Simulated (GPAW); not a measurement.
Two runs on PdS2.

The cell holds 6 atoms: 2 Pd and 4 S. Its edges and angles: a = 5.460 Å, b = 5.541 Å, c = 12.100 Å, α = 90.0°, β = 90.0°, γ = 90.0°. It derives from PdS2. Vacuum lies along c.

```xyz
6
Lattice="5.4600 0.0000 0.0000 0.0000 5.5410 0.0000 0.0000 0.0000 12.1000" Properties=species:S:1:pos:R:3
Pd    2.7300    0.0000    6.0500
Pd    0.0000    2.7705    6.0500
S     0.5842    0.6206    5.4852
S     3.3142    2.1499    6.6148
S     4.8758    4.9204    6.6148
S     2.1458    3.3911    5.4852
```

The first (GPAW, one-shot HSE06 on LDA, PAW, 4×4×1 mesh, static) moved the gap on the mesh from 0.81 eV to 1.77 eV.

Question: What gap does the second give (GPAW, one-shot Hartree-Fock on LDA, PAW, 4×4×1 mesh, static)?

7.09 eV, that is +5.32 eV from the first. Without screening, exchange opens the gap far too much.

Wall times in the study that this comes from, which may hold more runs than are used here (GPAW, PdS2, 6 atoms, cutoff 450 eV), all on 4 MPI ranks of Arm Neoverse N1, shared host:

| run | level | k-mesh | wall time |
| --- | --- | --- | --- |
| SCF | LDA | 6×6×1 | 100 s |
| hybrid levels | HSE06 on LDA | 4×4×1 | 9.3 s |
| hybrid levels | Hartree-Fock on LDA | 4×4×1 | 9.2 s |

Each time is that of one step. Some steps read the files of earlier runs, which need not all be listed here.

[Paths, hosts, dates, memory and timing lines, banners, echoed tables and standing remarks are left out of the program output.]

[Logs are printed without paths, hosts, clocks, repeated set-up lines and the standing remarks that a program may print on its own settings, such as how far it seeks lower states.]

[Runs of the session that timed out or met a known fault of the program may be left out.]

[Hosts, paths, dates, database ids (printed as entryN), source tags and the programs' standing remarks are cut or masked in the printed files.]
